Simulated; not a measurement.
In doubt: one-shot GW on d or f shells is unsure, so the values of those runs are not to be relied on; masses and optical values from hybrid runs of this build are listed as unsure (in some of the runs), which bears on the screening that GW takes from such a start.

Cs2InAgCl6 (Fm-3m), computed twice by G0W0.

```
Cs In Ag Cl
1.0
     0.00000    5.23450    5.23450
     5.23450    0.00000    5.23450
     5.23450    5.23450    0.00000
Cs In Ag Cl
2 1 1 6
Direct
  0.25000 0.25000 0.25000
  0.75000 0.75000 0.75000
  0.00000 0.00000 0.00000
  0.50000 0.50000 0.50000
  0.76021 0.23979 0.23979
  0.23979 0.76021 0.23979
  0.23979 0.76021 0.76021
  0.76021 0.23979 0.76021
  0.23979 0.23979 0.76021
  0.76021 0.76021 0.23979
```

The cell and positions come from the Crystallography Open Database and are kept as given unless a step says otherwise. Spin-orbit coupling is left out unless a run names it. PAW set soft_2, made with PBE.

The first (start LDA, 2×2×2 mesh, 1078 empty bands, screening to 140 eV, plasmon pole; 1 × NVIDIA H100 80GB HBM3 (shared by 6 runs) with 3 threads of AMD EPYC 7R13 (Zen 3), shared host) gave, on its mesh: starting gap 0.88 eV, G0W0 gap 2.62 eV, RPA ε∞ (mean) 4.29, 23 s.

Question: The second changes start from LDA to PBE0 and frequency model from plasmon pole to contour deformation. What does it give?

It gave: starting gap 3.30 eV, G0W0 gap 3.76 eV, RPA ε∞ (mean) 2.81, 99 s. The G0W0 gap moves by +1.14 eV, +2.41 eV from the start and −1.28 eV from the correction. Σc changes by −0.76 eV at the valence top and +0.21 eV at the conduction bottom, and Σx − Vxc between them by −2.25 eV.

Limits: not at the basis limit; d shell near the gap, gap tends to lie low; no spin-orbit coupling; coarse k mesh.

[Paths, hosts, dates, memory and timing lines, banners, echoed tables and standing remarks are left out of the program output.]

[Logs are printed without paths, hosts, clocks, repeated set-up lines and the standing remarks that a program may print on its own settings, such as how far it seeks lower states.]

[Runs of the session that timed out or met a known fault of the program may be left out.]

[Cells called generated may have been cut or substituted from an entry of the Crystallography Open Database or the Materials Project.]

[Hosts, paths, dates, database ids (printed as entryN), source tags and the programs' standing remarks are cut or masked in the printed files.]
